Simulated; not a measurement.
## Computing U for Eu in EuAsPt

Aim: a Hubbard U for Eu in EuAsPt from linear response.

Method: functionals named at each step; plane waves, U on orthogonalised atomic orbitals unless named otherwise, collinear spin, no spin–orbit coupling.

**1. The starting structure**

It takes space group I4_1md (No. 109, tetragonal). Conventional cell: a = 4.232 Å, b = 4.232 Å, c = 14.946 Å, α = 90.00°, β = 90.00°, γ = 90.00°. Nearest to Eu lie 6 As at 3.23 to 3.28 Å and 6 Pt at 3.24 to 3.27 Å. As has 3 Pt at 2.46 to 2.47 Å and 6 Eu at 3.23 to 3.28 Å nearest. Nearest to Pt lie 3 As at 2.46 to 2.47 Å and 6 Eu at 3.24 to 3.27 Å. Farther neighbours are not listed.

The cell comes from a database of computed structures, and need not be the one that the compound takes in experiment.

**2. Choosing the state**

The response depends on the magnetic state, so a state is chosen first, with a typed U.

2 starts were run under PBE with U = 6.12 eV on Eu f, ortho-atomic projectors; the lowest per atom is taken, and its run is shown. Energies are taken at zero occupation width.

input.yaml reads:

```yaml
crystal:
  lattice:
    - [-2.115813156, 2.115813156, 7.473205003]
    - [2.115813156, -2.115813156, 7.473205003]
    - [2.115813156, 2.115813156, -7.473205003]
  atoms:
    - { symbol: Eu, position: [0.74953758, 0.74953758, 0.0], spin: 7.0 }
    - { symbol: Eu, position: [0.49953758, 0.99953758, 0.5], spin: -7.0 }
    - { symbol: As, position: [0.33150603, 0.33150603, 0.0] }
    - { symbol: As, position: [0.08150603, 0.58150603, 0.5] }
    - { symbol: Pt, position: [0.91603045, 0.41603045, 0.5] }
    - { symbol: Pt, position: [0.16603045, 0.16603045, 0.0] }
magnetization:
  spin_polarized: true
kpoints:
  mp_grid: { grid: [10, 10, 10] }
hamiltonian:
  xc: pbe
  hubbard:
    sites: [{ species: Eu, l: f, u_eff: 6.12 }]
    projectors: ortho-atomic
scf:
  occupations: { method: fermi_dirac, width: 0.1 }
output:
  eigenvalues: true
  write_density: true
  write_potential: true
  elf: true
  volumetric_format: npy
```

Command:

```bash
dft run input.yaml --threads 8 --pin off --max-ram 14336MiB --backend cpu --events-out ev --progress --plain --runs-dir out
```

Numbers of over 12 decimals in the logs are rounded to 6 here.

The program printed:

```text
basis.fft_grid_basis auto: the FFT boxes are laid along the combinations [[1, -1, 0], [0, 1, 0], [1, 0, 1]] of the cell's own vectors, 5.984, 8.050 and 4.232 Å long. The dense box has 45×54×30 points. Along the cell's own vectors, as sized, it would have 54×54×54, 2.16 times as many. Of the 4 symmetry operations that the crystal satisfies within crystal.symmetry.tolerance (time reversal apart; of a slab, those that k [...]
Engine: dft, aarch64-unknown-linux-gnu
Pseudopotentials: kind: paw
Pseudopotential: Eu, paw, valence charge 17, recommended cutoff 420 eV (normal), Eu.paw
Pseudopotential: As, paw, valence charge 15, recommended cutoff 420 eV (normal), As.paw
Pseudopotential: Pt, paw, valence charge 18, recommended cutoff 420 eV (normal), Pt.paw
Functional definition: PBE
  parameter kappa = 0.804
  parameter beta = 0.066725
  exchange = pbe_x(kappa = kappa, mu = beta*pi^2/3)
  correlation = pbe_c(beta = beta)
Crystal: 6 atoms, lattice volume = 133.820 Å³
Basis set: ecut = 420 eV, 2585 PW (Γ), FFT grids on a1−a2, a2, a1+a3
Bands: 69, of which v1, the nominal top of the filled ones, is band 50 counted from 1 (49 counted from 0)
Symmetry: 4 space group operations
Space group: Imm2 (ITA 44), of the structure as read, at distance tolerance 5.1e-5 Å
Magnetic group: BNS 109.242 (UNI 902), of the structure as read, at distance tolerance 5.1e-5 Å
k-points: 171 of 1000 (time reversal used)
Non-local potential: Eu, projectors of the file, l = 0: 3, l = 1: 2, l = 2: 2, l = 3: 3
Non-local potential: As, projectors of the file, l = 0: 2, l = 1: 2, l = 2: 3, l = 3: 1
[...]
Absolute magnetization: 14.2122 μB (∫|ρ↑−ρ↓|, with the PAW one-centre terms)
Spin contamination: 7.0103 ħ² per cell (⟨S²⟩ above its minimum at these occupations)
Per-site moments (μB) at R_I (Å): [(6.904933, 1.333740), (-6.904933, 1.333740), (-0.00742066, 1.016516), (0.00742134, 1.016516), (0.00930559, 1.016516), (-0.00930465, 1.016516)]
Free energy (F): -52296.935750 eV
Harris-Foulkes:  -52296.935750 eV  (|F-HF|=1.08e-8)
Internal energy: -52296.856073 eV  (E = F + TS)
E sigma→0 (E₀):  -52296.895911 eV
Entropy (-TS):   -0.079678 eV (-13.280 meV/atom)
Fermi energy:    14.195853 eV
--- Per-component energies (eV) ---
  E_band       = -836.953719
  E_kinetic    = 2192.199677
  E_local      = -10990.405419  (includes V_loc(G=0)·N_el)
  E_nonlocal   = 20.008274
  E_hartree    = 4864.920272
  E_xc         = -1039.451971
  E_vxc        = -1174.129302  (∫ρ·V_xc dr)
  E_hubbard    = 0.465851  (on-site DFT+U / exact-exchange correction)
  E_vhub       = -41.584868  (the Hubbard potential's part of the band-sum identity)
  E_paw        = -35364.785378  (= ΣΔE_a)
  E_vpaw       = -572.889389  (= ΣTr[D̂ρ^β])
  E_aug_tail   = 0.000388  (compensation charges beyond the density's cutoff)
  E_ewald      = -11979.807767
  E_smearing   = -0.079678  (= −TS)
  E_closure    = 0.000000  (closes the sum)
  Σ components = -52296.935750   (vs F -52296.935750, Δ=0.00e0)
--- Band table (eV; the first three rows and the last of 342) ---
  k-point 0 ↑: bands = [... 46 lower, 13.4318, 13.6967, 14.6220, 14.7066, 14.8286, 15.1330, 16.0892, 16.4481, ... 15 higher]
  k-point 1 ↑: bands = [... 46 lower, 13.2348, 13.5696, 14.0264, 14.1807, 14.9914, 15.9296, 16.4047, 16.8141, ... 15 higher]
  k-point 2 ↑: bands = [... 46 lower, 12.9858, 13.0876, 13.4463, 13.8994, 14.8653, 16.6193, 16.6756, 17.1560, ... 15 higher]
  k-point 170 ↓: bands = [... 46 lower, 13.0141, 13.3235, 13.4471, 14.8505, 14.9251, 15.7975, 16.1681, 17.2637, ... 15 higher]
Occupation matrices written to <dir>
[key lines of the parts left out:]
SCF converged after 17 iterations (9 of them in the search for the orbital order of the open f shells)
Magnetization: -0.0000 μB (50.0000 up, 50.0000 down)
```

Run time: 4.9 min. Hardware: 8 threads of Arm Neoverse N1, shared host; peak memory 2.9 GiB.

The column dr2 measures how far the density is from self-consistency, as an energy; F and HF (Harris–Foulkes) agree once it is small.

| start | atoms | final state | energy (meV an atom) |
| --- | --- | --- | --- |
| parallel ++ | 6 | ferromagnetic | 0.1 |
| compensated +− | 6 | antiferromagnetic | 0.0 |

Spin moment in the sphere by atom:

| atom | spin moment in the sphere (μB) |
| --- | --- |
| Eu1 | 6.90 |
| Eu2 | -6.90 |
| As3 | -0.01 |
| As4 | 0.01 |
| Pt5 | 0.01 |
| Pt6 | -0.01 |

Spin density of the compensated +− start:

Spin density in the ac plane of the conventional cell at fractional y = 0.000, with atoms of Eu and As and Pt within 0.2 Å of it.

Ten even steps from '0' (-11 e/Å³) to '9' (11 e/Å³), each cell a mean:
```
55555555555555
55555555555555
55555555555555
55555555555555
55555555555555
55555555555555
55555555555555
55555555555555
55555555555555
55555555555555
55555555555555
97555555555568
86555555555557
55555555555555
55555555555555
55555544455555
55544444444455
55444310244455
55444421344455
55544444444555
55555555555555
55555555555555
55555555555555
55555555555555
```
Columns run along a (4.2 Å), rows up along c (14.9 Å), edges of the conventional cell, whose origin can differ from the input's. Atoms in or near the plane, at fractional coordinates: Eu at (0.00, 0.50), Eu at (0.50, 0.25), As at (0.00, 0.08), As at (0.50, 0.83), Pt at (0.50, 0.67), Pt at (0.00, 0.92).

**3. PBE**

A run without U, to see what the plain functional makes of this start.

input.yaml reads:

```yaml
crystal:
  lattice:
    - [-2.115813156, 2.115813156, 7.473205003]
    - [2.115813156, -2.115813156, 7.473205003]
    - [2.115813156, 2.115813156, -7.473205003]
  atoms:
    - { symbol: Eu, position: [0.74953758, 0.74953758, 0.0], spin: 7.6 }
    - { symbol: Eu, position: [0.49953758, 0.99953758, 0.5], spin: -7.6 }
    - { symbol: As, position: [0.33150603, 0.33150603, 0.0] }
    - { symbol: As, position: [0.08150603, 0.58150603, 0.5] }
    - { symbol: Pt, position: [0.91603045, 0.41603045, 0.5] }
    - { symbol: Pt, position: [0.16603045, 0.16603045, 0.0] }
magnetization:
  spin_polarized: true
kpoints:
  mp_grid: { grid: [11, 11, 11] }
hamiltonian:
  xc: pbe
scf:
  occupations: { method: fermi_dirac, width: 0.1 }
output:
  eigenvalues: true
```

The program printed:

```text
Warning: where an SCF of this run starts from atoms to list the orders of its open shells, Eu (site 0, from 0) starts with 6.32 μB on its 4f shell and 0.68 μB on its 5d shell, in the place of the 7.60 μB that the deck gives it: its open shells can hold no more by Hund's first rule. To start from spheres of the given moment, type scf.initial_density.shell_occupations: []
[...]
Crystal: 6 atoms, lattice volume = 133.820 Å³
Basis set: ecut = 420 eV, 2585 PW (Γ), FFT grids on a1+a3, a2+a3, a3
Bands: 70, of which v1, the nominal top of the filled ones, is band 50 counted from 1 (49 counted from 0)
Symmetry: 4 space group operations
[...]
k-points: 216 of 1331 (time reversal used)
[...]
Starting moments: Σ|m| = 15.2 μB on 2 of 6 sites
[...]
SCF iter   1: F=—  HF=-52297.624300 eV  |F-HF|=—  |Δ(HF+E_count)|=         —  Δρ=3.65e-2 (↑3.65e-2 ↓3.65e-2)  dr2=5.85e0  dr2_m=5.67e-1  M=0.000 μB ∫|m|=13.565 μB  β_m=0.30  ethr=3.10e-3  ⟨swp⟩=6.0  Hψ=104025  notcnv=0  defer=315
[...]
SCF iter  15: F=-52298.025876 eV  HF=-52298.025876 eV  |F-HF|=8.62e-8  |Δ(HF+E_count)|=   9.34e-9  Δρ=7.32e-6 (↑7.32e-6 ↓1.71e-6)  dr2=8.72e-8  dr2_m=1.70e-8  M=0.000 μB ∫|m|=13.690 μB  ethr=7.06e-12  ⟨swp⟩=9.4  Hψ=130820  notcnv=0
SCF 1 converged in 15 iterations: F = -52298.025876 eV  dr2 = 8.72e-8
[...]
SCF converged after 15 iterations
Magnetization: 0.0001 μB (50.0000 up, 50.0000 down)
Absolute magnetization: 13.6915 μB (∫|ρ↑−ρ↓|, with the PAW one-centre terms)
[...]
Per-site moments (μB) at R_I (Å): [(6.655164, 1.333740), (-6.655097, 1.333740), (-0.00663822, 1.016516), (0.00663874, 1.016516), (0.010487, 1.016516), (-0.010486, 1.016516)]
Free energy (F): -52298.025876 eV
[...]
Internal energy: -52297.788924 eV  (E = F + TS)
E sigma→0 (E₀):  -52297.907400 eV
Entropy (-TS):   -0.236952 eV (-39.492 meV/atom)
Fermi energy:    14.481532 eV
[...]
--- Band table (eV; the first three rows and the last of 432) ---
  k-point 0 ↑: bands = [... 46 lower, 14.1202, 14.2180, 14.7133, 14.8225, 14.8547, 15.1536, 15.9461, 16.3132, ... 16 higher]
  k-point 1 ↑: bands = [... 46 lower, 14.0987, 14.2150, 14.3056, 14.4271, 14.9878, 15.8455, 16.1976, 16.5931, ... 16 higher]
  k-point 2 ↑: bands = [... 46 lower, 14.0898, 14.1358, 14.1588, 14.2595, 14.9829, 16.5740, 16.5827, 16.8220, ... 16 higher]
  k-point 215 ↓: bands = [... 46 lower, 14.1333, 14.1663, 14.2373, 14.6411, 15.0085, 15.8092, 16.1463, 17.2360, ... 16 higher]
```

Wall time 3.4 min (8 threads); peak memory 2.8 GiB.

Numbers from this step:

| Item | Value |
| --- | --- |
| magnetization | 0 μB |
| final state | antiferromagnetic |
| largest moment | 6.655 μB |

**4. PBE, one cell**

The cheapest recipe shifts the site in the one cell.

input.yaml: that of step 3 with these lines changed.

```diff
@@ -15,5 +15,8 @@
 kpoints:
-  mp_grid: { grid: [11, 11, 11] }
+  mp_grid: { grid: [9, 9, 9] }
 hamiltonian:
   xc: pbe
+  hubbard:
+    sites: [{ species: Eu, l: f, u_eff: linear-response }]
+    projectors: ortho-atomic
 scf:
```

The program printed:

```text
[...]
davidson cushion auto → off  (block headroom 20 ≥ Hubbard manifold empty extent 8; pin scf.eigensolver.cushion to override)
LR-U cycle 1: input U_eff = [0.000, 0.000] eV
Crystal: 6 atoms, lattice volume = 133.820 Å³
Basis set: ecut = 420 eV, 2585 PW (Γ), FFT grids on a1+a3, a2+a3, a3
Bands: 70, of which v1, the nominal top of the filled ones, is band 50 counted from 1 (49 counted from 0)
Symmetry: 4 space group operations
[...]
k-points: 125 of 729 (time reversal used)
[...]
Starting moments: Σ|m| = 15.2 μB on 2 of 6 sites
[...]
SCF iter  15: F=—  HF=-52298.024431 eV  |F-HF|=—  |Δ(HF+E_count)|=   1.01e-3  Δρ=3.46e-4 (↑2.31e-4 ↓3.46e-4)  dr2=1.71e-4  dr2_m=6.48e-5  M=0.001 μB ∫|m|=13.683 μB  β_m=0.30  ethr=6.28e-8  ⟨swp⟩=3.1  Hψ=33598  notcnv=0  defer=2
[...]
spin-set hold released at iteration 15 (settled: charge residual and site-moment steps within their bounds): the magnetisation degrees of freedom join the quasi-Newton model from the next iteration; the mixer history was flushed
SCF iter  16: F=—  HF=-52298.024945 eV  |F-HF|=—  |Δ(HF+E_count)|=   5.14e-4  Δρ=4.50e-4 (↑9.93e-5 ↓4.50e-4)  dr2=3.75e-4  dr2_m=5.42e-5  M=-0.005 μB ∫|m|=13.693 μB  β_m=0.54  ethr=6.28e-8  ⟨swp⟩=3.6  Hψ=35110  notcnv=0  defer=2
[...]
SCF iter  29: F=-52298.025433 eV  HF=-52298.025433 eV  |F-HF|=1.46e-11  |Δ(HF+E_count)|=    0.00e0  Δρ=2.05e-8 (↑1.88e-8 ↓2.05e-8)  dr2=1.76e-12  dr2_m=1.77e-13  M=0.000 μB ∫|m|=13.687 μB  ethr=2.29e-12 (applied; sched 1.00e-12)  ⟨swp⟩=2.0  Hψ=30340  notcnv=0
SCF 1 converged in 29 iterations: F = -52298.025433 eV  dr2 = 1.76e-12
[...]
Starting moments: Σ|m| = 15.2 μB on 2 of 6 sites; this step starts from the density that it was given
[...]
SCF 2 converged in 14 iterations: F = -52297.941529 eV  dr2 = 7.62e-12
[...]
SCF 3 converged in 17 iterations: F = -52298.109357 eV  dr2 = 5.00e-13
[...]
LR-U cycle 1: largest |computed − input| of the U and V asked for = 7.0906 eV
LR-U result after 1 cycle(s), on one cell, whose images are shifted too, at d_alpha = 0.0125 eV:
  orbit [0]: n₀ = 6.7131, χ₀ = -1.2361 eV⁻¹, χ = -0.1259 eV⁻¹, U = 7.091 eV, projected Ū = 7.091 eV over the magnetic orbit of site 0 (written back: yes)
[...]
Signs of the perturbation — the screened responses to the two lie 0.09 % off their mean on orbit [0]
[...]
SCF 4 converged in 17 iterations: F = -52296.865253 eV  dr2 = 1.08e-8
SCF converged after 17 iterations
an eigenvalue changed by more than its tolerance at an iteration that met the thresholds in force, so the SCF went on 1 time: the last check found none over its tolerance
Magnetization: -0.0000 μB (50.0000 up, 50.0000 down)
Absolute magnetization: 14.2348 μB (∫|ρ↑−ρ↓|, with the PAW one-centre terms)
[...]
Per-site moments (μB) at R_I (Å): [(6.918384, 1.333740), (-6.918384, 1.333740), (-0.00760496, 1.016516), (0.00760518, 1.016516), (0.00936327, 1.016516), (-0.00936292, 1.016516)]
Free energy (F): -52296.865253 eV
[...]
Internal energy: -52296.781545 eV  (E = F + TS)
E sigma→0 (E₀):  -52296.823399 eV
Entropy (-TS):   -0.083708 eV (-13.951 meV/atom)
Fermi energy:    14.180539 eV
[...]
--- Band table (eV; the first three rows and the last of 250) ---
  k-point 0 ↑: bands = [... 46 lower, 13.4190, 13.6432, 14.6148, 14.6944, 14.8245, 15.1301, 16.0969, 16.4556, ... 16 higher]
  k-point 1 ↑: bands = [... 46 lower, 13.1437, 13.4716, 13.9414, 14.1035, 14.9989, 16.0401, 16.4772, 16.8878, ... 16 higher]
  k-point 2 ↑: bands = [... 46 lower, 12.7401, 12.8276, 13.3334, 13.8515, 14.7382, 16.4360, 16.7413, 17.3148, ... 16 higher]
  k-point 124 ↓: bands = [... 46 lower, 12.8060, 13.0105, 13.3295, 14.5177, 14.9875, 15.9632, 16.3274, 17.3403, ... 16 higher]
Occupation matrices written to <dir>
```

Wall time 10 min (8 threads); peak memory 2.6 GiB.

The response of each shell:

| site | electrons | χ₀ (1/eV) | χ (1/eV) | U (eV) |
| --- | --- | --- | --- | --- |
| Eu1 | 6.713 | -1.236 | -0.1259 | 7.09 |
| Eu2 | 6.713 | -1.236 | -0.1259 | 7.09 |

For Eu1 the on-site elements alone give 1/χ₀ − 1/χ = 7.14 eV, the inverses of the full matrices 6.93 eV, and the program reports 7.09 eV, after an interpolation towards a dense mesh that it makes on unshifted meshes and on single cells of several shells. The state, moments and gap printed next belong to the closing SCF at this U.

This step gave:

```
magnetization  : 0 μB
final state    : antiferromagnetic
largest moment : 6.918 μB
```

U on Eu is 7.09 eV. All images of the site are shifted together here, so the value is not converged.

(Continued in part 2 of 2.)

[Logs and program files are shortened in this print: banners, set-up blocks, solver, clock and traceback lines can be left out without a mark of their own.]

[Logs are printed without paths, hosts, clocks, repeated set-up lines and the standing remarks that a program may print on its own settings, such as how far it seeks lower states.]

[Hosts, paths, dates, database ids (printed as entryN), source tags and the programs' standing remarks are cut or masked in the printed files.]

[Where a cell is said to come from a database of computed structures, the database is the Materials Project.]
